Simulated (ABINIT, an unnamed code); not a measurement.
# Excitons of Ca2Sn (Fm-3m): kernels and approximations, part 2 of 3

Wanted: excitons and ε₂ of Ca2Sn (Fm-3m), with cost.

ABINIT 10.8.3.22 (patched build) and the unnamed code; PBEsol and many-body steps on it, plane waves. Known limits of the many-body steps: not at the basis limit; exchange with frozen shells missing; mesh may overstate the screening; no spin-orbit coupling; coarse k mesh; bindings not settled in the k mesh.

So far. Step 4 (Self-energy, 2×2×2 mesh, 70 bands, screening to 98 eV): The gap on the mesh goes from 0.63 eV to 1.10 eV, a correction of +0.47 eV. Step 5 (Excitons): The lowest state lies at 1.105 eV, 0.061 eV under the direct gap.

## Step 6: Triplet (no exchange term)

Level of this step: Bethe-Salpeter equation on PBEsol with a scissors shift, plane waves, norm-conserving pseudopotentials (ABINIT).

run.abi

```
acell 3*1.0 Angstrom
rprim 
  0.000000000000 3.780530860000 3.780530860000
  3.780530860000 0.000000000000 3.780530860000
  3.780530860000 3.780530860000 0.000000000000
ntypat 2
znucl 20 50
natom 3
typat 1 1 2
xred 
  0.750000000000 0.750000000000 0.750000000000
  0.250000000000 0.250000000000 0.250000000000
  0.000000000000 0.000000000000 0.000000000000
pp_dirpath "pseudos"
pseudos "Ca.upf, Sn.upf"
ecut 32
ngkpt 2 2 2
nshiftk 1
shiftk 0 0 0
kptopt 1
chksymbreak 0
istwfk *1
occopt 1
irdwfk 1
optdriver 99
bs_calctype 1
mbpt_sciss 0.471 eV
bs_loband 15
nband 25
bs_exchange_term 0
bs_coulomb_term 11
bs_coupling 0
bs_algorithm 1
bs_freq_mesh 0 5 0.05 eV
zcut 0.15 eV
ecuteps 3.6
ecutwfn 16
inclvkb 2
irdscr 1
indata_prefix "in"
outdata_prefix "out"
tmpdata_prefix "tmp"
```

The run is started by

```console
$ abinit run.abi > log
```

Numbers of over 12 decimals in the logs are rounded to 6 here.

What it wrote:

```text
.Version 10.8.3.22 of ABINIT. v10.8.2 released Aug 2026.

 Symmetries : space group Fm -3 m (#225); Bravais cF (face-center cubic)
[... echo of the input left out ...]
== DATASET  1 ==================================================================
-   mpi_nproc: 1, omp_nthreads: -1 (-1 if OMP is not activated)

--- !DatasetInfo
iteration_state: {dtset: 1, }
dimensions: {natom: 3, nkpt: 3, mband: 25, nsppol: 1, nspinor: 1, nspden: 1, mpw: 2252, }
cutoff_energies: {ecut:  16.0, pawecutdg:  -1.0, }
electrons: {nelect:   3.40000000E+01, charge:   0.00000000E+00, occopt:   1.00000000E+00, tsmear:   1.00000000E-02, }

 Exciton: Calculation of dielectric properties by solving the Bethe-Salpeter equation
 in frequency domain and reciprocal space on a transitions basis set.
 Based on a program developed by L. Reining, V. Olevano, F. Sottile,
 S. Albrecht, and G. Onida. Incorporated in ABINIT by M. Giantomassi.

.Using double precision arithmetic ; gwpc =  8

[... cell and pseudopotentials left out ...]
--------------------------------------------------------------------------------

 ==== K-mesh for the wavefunctions ====
 Number of points in the irreducible wedge :     3
[... list of points left out ...]
 Together with 48 symmetry operations and time-reversal symmetry
 yields     8 points in the full Brillouin Zone.

 ==== Q-mesh for the screening function ====
 Number of points in the irreducible wedge :     3
[... list of points left out ...]
 Together with 48 symmetry operations and time-reversal symmetry
 yields     8 points in the full Brillouin Zone.

 vcoul_init : cutoff-mode = AUXILIARY_FUNCTION
 q-points for optical limit:   1
     1)      0.000010    0.000020    0.000030
 setmesh: FFT mesh size selected  =    27x   27x   27
[...]
average of density, n =  0.046495
 r_s =    1.7252
 omega_plasma =   20.7999 [eV]

. Writing resonant excitonic Hamiltonian on file out_BSR; file size=   0.00 [Gb].
 Direct diagonalization of the resonant excitonic Hamiltonian, Matrix size= 192
. Using LAPACK sequential version.
 Excitonic eigenvalues in eV up to n=   32
   1.06234   1.06240   1.07205   1.07753   1.11475   1.11478   1.88224   1.88265
   1.88375   1.88901   1.95581   1.95582   2.16912   2.16915   2.18354   2.29855
   2.29855   2.33691   2.34174   2.34186   2.35771   2.65752   2.65784   2.68908
   2.69009   2.69371   2.69880   2.70012   2.70815   2.71656   2.72474   2.72487

 First excitonic eigenvalue=    1.06 [eV]
 Last  excitonic eigenvalue=    7.19 [eV]

 GW  direct gap       1.17  0.00 [eV]
 EXC direct gap       1.06  0.00 [eV]
 EXC binding energy   0.10  0.00 [eV]

 Excitonic eigenvalues up to the GW energy gap [eV]
  1 (  1.06  0.00)
  2 (  1.06  0.00)
  3 (  1.07  0.00)
  4 (  1.08  0.00)
  5 (  1.11  0.00)
  6 (  1.11  0.00)

 Macroscopic dielectric function:
 omega [eV] <KS_RPA_nlf>  <GW_RPA_nlf>  <BSE>
   0.0000  56.6343   0.0000  39.8684   0.0000  47.9939   0.0000
   0.0500  56.7782   1.0383  39.9092   0.2600  48.0586   0.4179
   0.1000  57.2150   2.1294  40.0325   0.5247  48.2542   0.8450
[...]
0.4000  67.3000  15.0842  42.7239   2.5446  52.5970   4.2781
   0.4500  70.3166  20.4403  43.5743   3.0365  53.9957   5.1769

 Writing KS-RPA macroscopic dielectric function without local fields to file: out_RPA_NLF_MDF
 Writing GW-RPA macroscopic dielectric function without local fields to file: out_GW_NLF_MDF
 Writing EXC Macroscopic dielectric function to file: out_EXC_MDF

== END DATASET(S) ==============================================================
================================================================================

 -outvars: echo values of variables after computation  --------
           etotal      0.0000000000E+00
            nband          25
             nkpt           3
          spgroup         225
 [... the other variables as echoed above ...]

 Calculation completed.
```

On 1 MPI rank of Arm Neoverse V2, shared host.

The lowest triplet lies at 1.062 eV; without spin-orbit coupling triplets are dark, so no spectrum is read.

## Step 7: Beyond Tamm-Dancoff

run.abi, as its differences from that of step 6:

```diff
@@ -29,5 +29,5 @@
 nband 25
-bs_exchange_term 0
+bs_exchange_term 1
 bs_coulomb_term 11
-bs_coupling 0
+bs_coupling 1
 bs_algorithm 1
```

The run is started by

```console
$ abinit run.abi > log
```

What it wrote:

```text
.Version 10.8.3.22 of ABINIT. v10.8.2 released Aug 2026.

 Symmetries : space group Fm -3 m (#225); Bravais cF (face-center cubic)
[... echo of the input left out ...]
== DATASET  1 ==================================================================
-   mpi_nproc: 1, omp_nthreads: -1 (-1 if OMP is not activated)

--- !DatasetInfo
iteration_state: {dtset: 1, }
dimensions: {natom: 3, nkpt: 3, mband: 25, nsppol: 1, nspinor: 1, nspden: 1, mpw: 2252, }
cutoff_energies: {ecut:  16.0, pawecutdg:  -1.0, }
electrons: {nelect:   3.40000000E+01, charge:   0.00000000E+00, occopt:   1.00000000E+00, tsmear:   1.00000000E-02, }

 Exciton: Calculation of dielectric properties by solving the Bethe-Salpeter equation
 in frequency domain and reciprocal space on a transitions basis set.
 Based on a program developed by L. Reining, V. Olevano, F. Sottile,
 S. Albrecht, and G. Onida. Incorporated in ABINIT by M. Giantomassi.

.Using double precision arithmetic ; gwpc =  8

[... cell and pseudopotentials left out ...]
--------------------------------------------------------------------------------

 ==== K-mesh for the wavefunctions ====
 Number of points in the irreducible wedge :     3
[... list of points left out ...]
 Together with 48 symmetry operations and time-reversal symmetry
 yields     8 points in the full Brillouin Zone.

 ==== Q-mesh for the screening function ====
 Number of points in the irreducible wedge :     3
[... list of points left out ...]
 Together with 48 symmetry operations and time-reversal symmetry
 yields     8 points in the full Brillouin Zone.

 vcoul_init : cutoff-mode = AUXILIARY_FUNCTION
 q-points for optical limit:   1
     1)      0.000010    0.000020    0.000030
 setmesh: FFT mesh size selected  =    27x   27x   27
[...]
q = (  1.312929  0.000000  0.000000) [r.l.u.]
 q = (  0.000000  1.312929  0.000000) [r.l.u.]
 q = (  0.000000  0.000000  1.312929) [r.l.u.]
 q = (  0.000000  1.137030  1.137030) [r.l.u.]
 q = (  1.137030  0.000000  1.137030) [r.l.u.]
 q = (  1.137030  1.137030  0.000000) [r.l.u.]
 Number of electrons calculated from density =   33.9075; Expected =   34.0000
 average of density, n =  0.046495
 r_s =    1.7252
 omega_plasma =   20.7999 [eV]

. Writing resonant excitonic Hamiltonian on file out_BSR; file size=   0.00 [Gb].
. Writing coupling excitonic Hamiltonian on file out_BSC; file size=   0.00 [Gb].
. Direct diagonalization of the full excitonic Hamiltonian, Matrix size= 384
. Using LAPACK sequential version to solve FHv = ev with H positive definite.
 First excitonic eigenvalue:    1.11 [eV].
 Last  excitonic eigenvalue:    7.23 [eV].

 GW  direct gap       1.17  0.00 [eV]
 EXC direct gap       1.11  0.00 [eV]
 EXC binding energy   0.06  0.00 [eV]

 Excitonic eigenvalues up to the GW energy gap [eV]
193 (  1.11  0.00)
194 (  1.13  0.00)
195 (  1.13  0.00)

 Macroscopic dielectric function:
 omega [eV] <KS_RPA_nlf>  <GW_RPA_nlf>  <BSE>
   0.0000  56.6343   0.0000  39.8684   0.0000  36.3541   0.0000
   0.0500  56.7782   1.0383  39.9092   0.2600  36.3923   0.2433
   0.1000  57.2150   2.1294  40.0325   0.5247  36.5077   0.4909
[...]
0.4000  67.3000  15.0842  42.7239   2.5446  39.0254   2.3733
   0.4500  70.3166  20.4403  43.5743   3.0365  39.8199   2.8292

 Writing KS-RPA macroscopic dielectric function without local fields to file: out_RPA_NLF_MDF
 Writing GW-RPA macroscopic dielectric function without local fields to file: out_GW_NLF_MDF
 Writing EXC Macroscopic dielectric function to file: out_EXC_MDF

== END DATASET(S) ==============================================================
================================================================================

 -outvars: echo values of variables after computation  --------
           etotal      0.0000000000E+00
            nband          25
             nkpt           3
          spgroup         225
 [... the other variables as echoed above ...]

 Calculation completed.
```

This step gave:

| Quantity | Value |
| --- | --- |
| direct gap of the transition levels | 1.166 eV |
| transitions in the window | 192 |
| lowest state | 1.11 eV |
| binding of the lowest state below the direct gap | 0.05595 eV |
| Coulomb term of one mesh cell | 0.09274 eV |

The binding is 0.60 times the screened Coulomb term of one mesh cell (0.09 eV), so it is not shown settled.

The lowest state lies at 1.110 eV, 0.056 eV under the direct gap.

Mean over the three Cartesian directions of q; broadening 0.15 eV; transition window only. Limits: finite bands, cutoff and mesh; exchange with frozen shells missing; no spin-orbit coupling; coarse k mesh; exciton not shown settled in the k mesh. Table of ε₂ by photon energy; read off at these points:

```csv
photon energy (eV),BSE,no electron-hole interaction,"Kohn-Sham, no shift"
0.00,0,0,0
0.20,1.02,1.09,4.72
0.40,2.37,2.54,15.1
0.60,4.77,5.14,54.7
0.70,6.92,7.50,77.0
0.80,10.6,11.5,52.8
1.00,31.7,35.3,18.7
1.15,71.7,76.9,14.4
1.20,72.2,74.3,14.8
1.40,26.2,25.7,27.8
1.60,15.8,14.9,60.7
1.80,24.3,20.6,48.5
2.00,65.5,54.3,31.8
2.05,69.8,60.9,31.6
2.20,52.1,49.1,48.3
2.30,44.0,47.9,65.5
2.40,30.0,37.3,49.3
2.60,22.4,37.0,21.6
2.80,25.0,64.3,9.33
3.00,14.1,27.6,5.5
3.20,11.4,12.5,4.90
3.40,5.23,6.44,8.34
3.60,3.97,4.91,11.2
3.80,5.67,6.38,7.58
4.00,12.3,12.8,7.56
4.20,6.77,7.60,6.31
4.40,7.03,8.92,4.49
4.60,5.09,5.98,5.35
4.80,6.91,5.53,3.08
5.00,4.45,4.55,1.46
```

## Step 8: RPA with local fields (no direct term)

run.abi, as its differences from that of step 7:

```diff
@@ -28,8 +28,8 @@
 bs_loband 15
-nband 25
+nband 31
 bs_exchange_term 1
-bs_coulomb_term 11
-bs_coupling 1
-bs_algorithm 1
-bs_freq_mesh 0 5 0.05 eV
+bs_coulomb_term 0
+bs_coupling 0
+bs_algorithm 2
+bs_freq_mesh 0 7 0.05 eV
 zcut 0.15 eV
@@ -39,2 +39,4 @@
 irdscr 1
+bs_haydock_niter 300
+bs_haydock_tol -0.02 0
 indata_prefix "in"
```

The run is started by

```console
$ abinit run.abi > log
```

What it wrote:

```text
.Version 10.8.3.22 of ABINIT. v10.8.2 released Aug 2026.

 Symmetries : space group Fm -3 m (#225); Bravais cF (face-center cubic)
[... echo of the input left out ...]
== DATASET  1 ==================================================================
-   mpi_nproc: 1, omp_nthreads: -1 (-1 if OMP is not activated)

--- !DatasetInfo
iteration_state: {dtset: 1, }
dimensions: {natom: 3, nkpt: 3, mband: 31, nsppol: 1, nspinor: 1, nspden: 1, mpw: 2252, }
cutoff_energies: {ecut:  16.0, pawecutdg:  -1.0, }
[...]
0.0500  57.6704   1.0387  40.7368   0.2603  35.4851   0.1906
   0.1000  58.1073   2.1302  40.8602   0.5253  35.5760   0.3843
[...]
0.4000  68.1961  15.0873  43.5546   2.5470  37.5439   1.8206
   0.4500  71.2139  20.4437  44.4059   3.0392  38.1587   2.1563

== END DATASET(S) ==============================================================
================================================================================

 -outvars: echo values of variables after computation  --------
           etotal      0.0000000000E+00
            nband          31
             nkpt           3
          spgroup         225
 [... the other variables as echoed above ...]

 Calculation completed.
```

This step gave:

```yaml
direct_gap_of_the_transition_levels: 1.166 eV
transitions_in_the_window: 336
```

Mean over the three Cartesian directions of q; broadening 0.15 eV; transition window only. Limits: finite bands, cutoff and mesh; exchange with frozen shells missing; no spin-orbit coupling; coarse k mesh. ε₂ against photon energy; read off at these points:

```
photon energy (eV)    BSE  no electron-hole interaction  Kohn-Sham, no shift
              0.00      0                             0                    0
              0.20  0.794                          1.09                 4.72
              0.40   1.82                          2.55                 15.1
              0.60   3.53                          5.14                 54.7
              0.70   4.99                          7.51                 77.0
              0.80   7.33                          11.5                 52.8
              1.00   19.6                          35.3                 18.7
              1.15   50.2                          76.9                 14.4
              1.20   62.9                          74.3                 14.8
              1.25   66.1                          60.2                 16.0
              1.40   32.1                          25.7                 27.8
              1.60   13.8                          14.9                 60.7
              1.80   13.7                          20.6                 48.5
              2.00   30.8                          54.3                 31.9
              2.15   49.2                          52.7                 39.5
              2.20   44.7                          49.1                 48.3
              2.30   37.8                          47.9                 65.5
              2.40   33.7                          37.3                 49.3
              2.60   24.5                          37.0                 21.7
              2.80   49.3                          64.4                 9.36
              2.85   52.8                          54.6                 7.92
              3.00   37.5                          27.6                 5.54
              3.20   33.4                          12.5                 4.96
              3.40   17.5                          6.48                 8.40
              3.60   7.62                          4.96                 11.3
              3.80   5.74                          6.44                 7.68
              4.00   8.42                          12.9                 7.69
              4.20   8.34                          7.69                 6.49
              4.40   8.40                          9.04                 4.74
              4.60   7.74                          6.13                 5.79
              4.80   9.21                          5.76                 3.98
              5.00   6.37                          4.91                 4.20
              5.20   8.41                          5.11                 4.67
              5.30   11.8                          3.74                 3.23
              5.40   10.1                          3.59                 2.82
              5.60   7.98                          5.60                 3.00
              5.80   5.04                          3.03                 3.90
              6.00   3.89                          3.18                 3.94
              6.20   3.37                          3.15                 2.35
              6.40   6.51                          4.96                 4.01
              6.60   5.22                          2.51                 2.34
              6.80   3.50                          3.21                 1.90
```

## Step 9: Dielectric constant by perturbation theory

This step: unnamed code; DFT, PBEsol, linear response to an electric field, plane waves, PAW.

The response to a uniform field gives ε∞, a yardstick for the screening that GW builds on its mesh.

input.yaml

```yaml
crystal:
  lattice:
    - [0.0, 3.78053086, 3.78053086]
    - [3.78053086, 0.0, 3.78053086]
    - [3.78053086, 3.78053086, 0.0]
  atoms:
    - { symbol: Ca, position: [0.75, 0.75, 0.75] }
    - { symbol: Ca, position: [0.25, 0.25, 0.25] }
    - { symbol: Sn, position: [0.0, 0.0, 0.0] }
kpoints:
  mp_grid: { grid: [6, 6, 6] }
hamiltonian:
  xc: pbesol
scf:
  occupations: { method: fixed }
dielectric: {}
```

The run is started by

```console
$ dft run input.yaml --threads 1 --pin off --max-ram 1382MiB --backend cpu --events-out ev --progress --plain --runs-dir out
```

What it wrote:

```text
Engine: dft, aarch64-unknown-linux-gnu
Pseudopotentials: kind: paw
Pseudopotential: Ca, paw, valence charge 10, recommended cutoff 420 eV (normal), Ca.paw
Pseudopotential: Sn, paw, valence charge 14, recommended cutoff 420 eV (normal), Sn.paw
Functional definition: PBEsol
  exchange = pbesol_x
  correlation = pbesol_c
Crystal: 3 atoms, lattice volume = 108.066 Å³
[...]
site 1:
         1.77086   -0.00000    0.00000
        -0.00000    1.77086    0.00000
        -0.00000    0.00000    1.77086
    site 2:
        -3.54171    0.00000    0.00000
         0.00000   -3.54171   -0.00000
         0.00000   -0.00000   -3.54171
  Z* charge neutrality: 3.886e-4 e pre-enforcement
  solved inside a basis spanned on kpoints, on 8×8×8 k-points, its susceptibility summed on 10×10×10: ε∞ is read to err by 3.8e-2, Z* by 1.5e-2 e (field_mesh: kpoints solves on kpoints); Z* is corrected for what the basis lacks
[key lines of the parts left out:]
SCF converged after 8 iterations
Free energy (F): -9539.140096 eV
Fermi energy:    5.447910 eV
```

Run time: 72 s. Hardware: 1 thread; peak memory 0.63 GiB.

The field response gives a mean ε∞ of 12.37, which the model screening below takes as its input.

## Step 10: Model screening

This step: ABINIT 10.8.3.22 (patched build); Bethe-Salpeter equation on PBEsol with a scissors shift, plane waves, norm-conserving pseudopotentials.

run.abi, as its differences from that of step 8:

```diff
@@ -30,3 +30,3 @@
 bs_exchange_term 1
-bs_coulomb_term 0
+bs_coulomb_term 21
 bs_coupling 0
@@ -38,3 +38,4 @@
 inclvkb 2
-irdscr 1
+mdf_epsinf 12.37
+irdden 1
 bs_haydock_niter 300
```

The run is started by

```console
$ abinit run.abi > log
```

What it wrote:

```text
.Version 10.8.3.22 of ABINIT. v10.8.2 released Aug 2026.

 Symmetries : space group Fm -3 m (#225); Bravais cF (face-center cubic)
[... echo of the input left out ...]
== DATASET  1 ==================================================================
-   mpi_nproc: 1, omp_nthreads: -1 (-1 if OMP is not activated)

--- !DatasetInfo
iteration_state: {dtset: 1, }
dimensions: {natom: 3, nkpt: 3, mband: 31, nsppol: 1, nspinor: 1, nspden: 1, mpw: 2252, }
cutoff_energies: {ecut:  16.0, pawecutdg:  -1.0, }
[...]
0.0500  57.6704   1.0387  40.7368   0.2603  45.2910   0.4189
   0.1000  58.1073   2.1302  40.8602   0.5253  45.4840   0.8489
[...]
0.4000  68.1961  15.0873  43.5546   2.5470  49.8418   4.5313
   0.4500  71.2139  20.4437  44.4059   3.0392  51.2705   5.5834

== END DATASET(S) ==============================================================
================================================================================

 -outvars: echo values of variables after computation  --------
           etotal      0.0000000000E+00
            nband          31
             nkpt           3
          spgroup         225
 [... the other variables as echoed above ...]

 Calculation completed.
```

Numbers from this step:

```
direct gap of the transition levels : 1.166 eV
transitions in the window           : 336
Coulomb term of one mesh cell       : 0.3469 eV
```

(Continued in part 3 of 3.)

[Paths, hosts, dates, memory and timing lines, banners, echoed tables and standing remarks are left out of the program output.]

[Logs are printed without paths, hosts, clocks, repeated set-up lines and the standing remarks that a program may print on its own settings, such as how far it seeks lower states.]

[Runs of the session that timed out or met a known fault of the program may be left out.]

[Hosts, paths, dates, database ids (printed as entryN), source tags and the programs' standing remarks are cut or masked in the printed files.]

[G0W0 gaps are taken among the corrected bands and points alone; a level outside them can change the order at an edge.]

[Where the unnamed code stands beside ABINIT at settings called matched, ABINIT's density can come from a denser mesh and the files from another edition; pairs whose starting gaps differed by over 0.03 eV were left out, so agreement reads better than it is.]
